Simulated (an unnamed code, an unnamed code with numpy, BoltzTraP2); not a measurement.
# SiC (Moissanite 3C): band edges, effective masses and transport, part 3 of 3

How do electrons and holes move in SiC (Moissanite 3C)? Find the band edges, their curvature and the transport coefficients against doping.

unnamed code; DFT LDA, scalar-relativistic, plane waves, PAW.

So far, gap on the ground-state mesh (eV): 1.32 in steps 2, 3 and 5. Also hole density-of-states mass at 300 K (m_e): step 6 (transport from the interpolated bands) 3.31.

## Step 7: The same bands in BoltzTraP2

A public code on the same bands checks the own sums.

This step: DFT LDA, scalar-relativistic, plane waves, PAW; rigid bands, constant relaxation time (BoltzTraP2 26.3.1).

Command:

```console
$ btp2 -vv -n 4 interpolate -m 5 -e -0.1 -E 0.1 boltztrap.boltztrap
$ btp2 -vv -n 4 integrate interpolation.bt2 250:800:250
```

Numbers of over 12 decimals in the logs are rounded to 6 here.

The program printed:

```text
[... loader messages cut ...]
INFO    │ successfully loaded a VASP calculation
INFO    │ Fermi energy: 0.363913
INFO    │ Number of independent second-order linear response tensors: 1
INFO    │ Nvalence (before BANDANA) = 8.0
INFO    │ BANDANA output
INFO    │ 1 0.025357 0.339712 True
INFO    │ 2 0.130502 0.339712 True
INFO    │ 3 0.166693 0.339712 True
INFO    │ 4 0.388115 0.597009 True
INFO    │ Nvalence (after BANDANA chops off low and high lying bands) = 6.0
INFO    │ there are 413 irreducible k points in the input
INFO    │ 2065 irreducible k points have been requested
INFO    │ 48 unique rotations
INFO    │ 99120 total k points in the sphere
INFO    │ 2389 irreducible k points have been generated
INFO    │ the interpolation took 1.75 s
INFO    │ about to save the results to <dir>
INFO    │ saving the results took 0.134 s
INFO    │ successfully loaded a BT2 calculation
INFO    │ Fermi energy: 0.363913
INFO    │ sucessfully loaded interpolation.bt2
INFO    │ rebuilding the bands took 0.81 s
INFO    │ computing the DOS took 0.519 s
INFO    │ smoothing the DOS took 0.000953 s
INFO    │ Temperatures: [250. 500. 750.]
INFO    │ Fermi level from DFT: 0.363913
INFO    │ Refined Fermi level: 0.364018
INFO    │ Intrinsic chemical potential for each T: [0.36401751 0.36401751 0.36401751]
INFO    │ Chemical potentials: [0.04749952 0.04789517 0.04829081 ... 0.57450198 0.57489762 0.57529327]
INFO    │ computing the FD moments took 0.629 s
INFO    │ trace output file: interpolation.trace
INFO    │ conductivity/seebeck output file: interpolation.condtens
INFO    │ Hall coefficient output file: interpolation.halltens
INFO    │ JSON output file: interpolation.btj
```

Run time: 8.4 s. Hardware: 4 threads of Arm Neoverse V1, shared host; peak memory 0.56 GiB.

Resolved: 1.6 or more steps of the interpolation mesh to the thermal or Fermi wavevector, and some 400 points in the thermal shell; interpolated between the rows of .condtens and .halltens to the stated doping; x, y and z agree. Transport, by row:

```
T (K)  doping (cm^-3, + holes)  mu - E_VBM (eV)  S x (uV/K)  sigma/tau x (1/(Ω m s))  kappa_e/tau x (W/(m K s))  R_H xyz, B along z (cm³/C)  resolved by the mesh
  250                 -1.00e21            1.802       -27.2                  7.62e19                    4.95e14                    -0.00582                    no
  250                 -3.00e20            1.544       -36.7                  2.57e19                    1.58e14                     -0.0192                    no
  250                 -1.00e20            1.427       -72.6                  9.00e18                    5.27e13                     -0.0584                    no
  250                 -3.00e19            1.361      -151.3                  2.78e18                    1.43e13                      -0.193                    no
  250                 -1.00e19            1.323      -225.6                  9.42e17                    4.76e12                      -0.573                    no
  250                 -1.00e18            1.267      -419.8                  9.43e16                    4.35e11                       -5.74                    no
  250                  1.00e18           0.1026       604.9                  5.03e16                    2.09e11                        5.07                    no
  250                  1.00e19           0.0523         407                  5.01e17                    2.10e12                       0.506                    no
  250                  3.00e19           0.0274       313.5                  1.49e18                    6.39e12                       0.168                    no
  250                  1.00e20          -0.0032       214.8                  4.80e18                    2.19e13                      0.0499                    no
  250                  3.00e20            -0.04       137.5                  1.35e19                    6.64e13                      0.0156                    no
  250                  1.00e21          -0.1107        67.9                  4.07e19                    2.43e14                     0.00429                    no
  500                 -1.00e21            1.797         -37                  7.78e19                    9.14e14                    -0.00564                   yes
  500                 -3.00e20            1.538       -74.7                  2.57e19                    2.85e14                     -0.0191                    no
  500                 -1.00e20            1.413        -137                  8.97e18                    9.14e13                     -0.0574                    no
  500                 -3.00e19            1.331      -225.3                  2.75e18                    2.62e13                      -0.191                    no
  500                 -1.00e19            1.274      -314.9                  9.21e17                    8.59e12                      -0.573                    no
  500                 -1.00e18             1.17      -510.9                  9.23e16                    8.50e11                       -5.73                    no
  500                  1.00e18           0.2481       692.2                  4.46e16                    3.80e11                        4.64                   yes
  500                  1.00e19           0.1484       494.1                  4.46e17                    3.82e12                       0.463                   yes
  500                  3.00e19           0.1001         400                  1.33e18                    1.15e13                       0.154                   yes
  500                  1.00e20           0.0447       298.3                  4.40e18                    3.85e13                      0.0457                   yes
  500                  3.00e20          -0.0128       209.1                  1.29e19                    1.17e14                      0.0148                   yes
  500                  1.00e21          -0.0999       121.9                  4.11e19                    4.08e14                     0.00421                   yes
  750                 -1.00e21            1.791       -54.2                  7.70e19                    1.32e15                    -0.00565                   yes
  750                 -3.00e20            1.526      -107.6                  2.53e19                    4.01e14                     -0.0191                    no
  750                 -1.00e20            1.389      -180.6                  8.79e18                    1.28e14                     -0.0574                    no
  750                 -3.00e19            1.286      -275.3                  2.68e18                    3.75e13                      -0.191                   yes
  750                 -1.00e19            1.208      -367.2                  8.97e17                    1.24e13                      -0.574                   yes
  750                 -1.00e18            1.056      -564.2                  8.99e16                    1.23e12                       -5.74                   yes
  750                  1.00e18           0.4092         742                  4.23e16                    5.49e11                        4.44                   yes
  750                  1.00e19             0.26         544                  4.22e17                    5.40e12                       0.444                   yes
  750                  3.00e19           0.1881       449.7                  1.27e18                    1.62e13                       0.148                   yes
  750                  1.00e20           0.1073         347                  4.20e18                    5.43e13                      0.0441                   yes
  750                  3.00e20           0.0276       255.3                  1.24e19                    1.65e14                      0.0145                   yes
  750                  1.00e21          -0.0804         161                  4.03e19                    5.68e14                     0.00424                   yes
```

## Step 8: Transport again, with the gap or the interpolation changed

A gap that is too small overstates the minority carriers when hot, so the conduction bands are shifted up rigidly.

This step: DFT LDA, scalar-relativistic, plane waves, PAW (unnamed code with numpy post-processing).

This step gave:

| Quantity | Value |
| --- | --- |
| gap used | 2.39 eV |

Mean of the diagonal. Seebeck coefficient against n-type doping:

```
n-type doping (cm^-3)  300 K (μV/K)  600 K (μV/K)  900 K (μV/K)
               1.0e17          -642          -732          -786
               1.0e18          -444          -534          -588
               3.0e18          -350          -440          -493
               1.0e19          -250          -338          -390
               3.0e19             -          -247          -298
               1.0e20         -89.8          -155          -202
               3.0e20         -46.8         -89.1          -125
               1.0e21         -21.9         -43.7         -64.9
```

Mean of the diagonal. Seebeck coefficient against p-type doping:

```
p-type doping (cm^-3)  300 K (μV/K)  600 K (μV/K)  900 K (μV/K)
               1.0e17           830           913           963
               1.0e18           631           715           764
               3.0e18           537           620           670
               1.0e19           433           517           566
               3.0e19           339           422           471
               1.0e20           239           320           368
               3.0e20           153           229           276
               1.0e21          79.5           138           180
```

Settings: bands on 24×24×24 points, 2526 star functions (5 a point), sums on 120×120×120; conduction bands shifted by 1.07 eV, to a gap of 2.39 eV (a typed value near the measured gaps).

For p-type 1e18 cm⁻³ at 900 K the Seebeck coefficient goes from 755 to 764 µV/K.

## Step 9: Results

* gap: 1.317 eV, indirect
* valence-band maximum: Γ
* conduction-band minimum: X
* electron masses (mₑ): 0.223, 0.223, 0.658
* electron valleys: 3
* hole masses along [100], from the top branch down (mₑ): 0.591, 0.591, 0.379
* hole masses along [111], from the top branch down (mₑ): 1.64, 1.64, 0.208
* Seebeck coefficient at 300 K, n-type 1e19 cm⁻³ (x, y, z): -250, -250, -250 µV/K
* Seebeck coefficient at 300 K, p-type 1e19 cm⁻³ (x, y, z): 433, 433, 433 µV/K

In words: SiC (Moissanite 3C) has an indirect gap of 1.32 eV at this level, from Γ to X, with conductivity masses of 0.29 mₑ (from the curvature) for electrons and 0.58 mₑ (thermal average) for holes. The conduction valley is anisotropic: its heaviest mass is 3.0 times its lightest. The valence top is 3-fold degenerate, so holes have several branches whose masses depend on direction. At 1e20 cm⁻³ and 300 K the power factor over τ is larger for holes, by a factor of 3.7; equal relaxation times are assumed, which favours heavy bands. At low doping and high temperature, carriers excited across this gap cut the Seebeck coefficient and raise the Lorenz number. Between 1e17 and 1e18 cm⁻³ the Seebeck coefficient of holes falls by 198 µV/K, the (k/e) ln 10 = 198 µV/K a decade of a non-degenerate gas. Semilocal functionals usually give gaps that are too small, and light masses that are too light along with them. The cell is held at the given size, where this functional leaves a pressure of -4.4 GPa; gaps, masses and elastic constants belong to that cell. Without spin–orbit coupling the valence top is threefold; the coupling would split off one band and change the heavy-hole masses.

Comparison with the measured values:

| quantity | measured | LDA |
| --- | --- | --- |
| band gap (least gap) (eV) | 2.4 | 1.32 (-1.08 eV) |

Measured values from pmc:7200658 (2020).

Verdict: The band gap is off by -1.08 eV: a clear miss. Local and semilocal functionals usually give gaps below the measured ones. Zero-point and thermal motion shift the measured gap.

[Launcher and loader lines and one remark on files are left out of these logs.]

[Logs are printed without paths, hosts, clocks, repeated set-up lines and the standing remarks that a program may print on its own settings, such as how far it seeks lower states.]

[Hosts, paths, dates, database ids (printed as entryN), source tags and the programs' standing remarks are cut or masked in the printed files.]
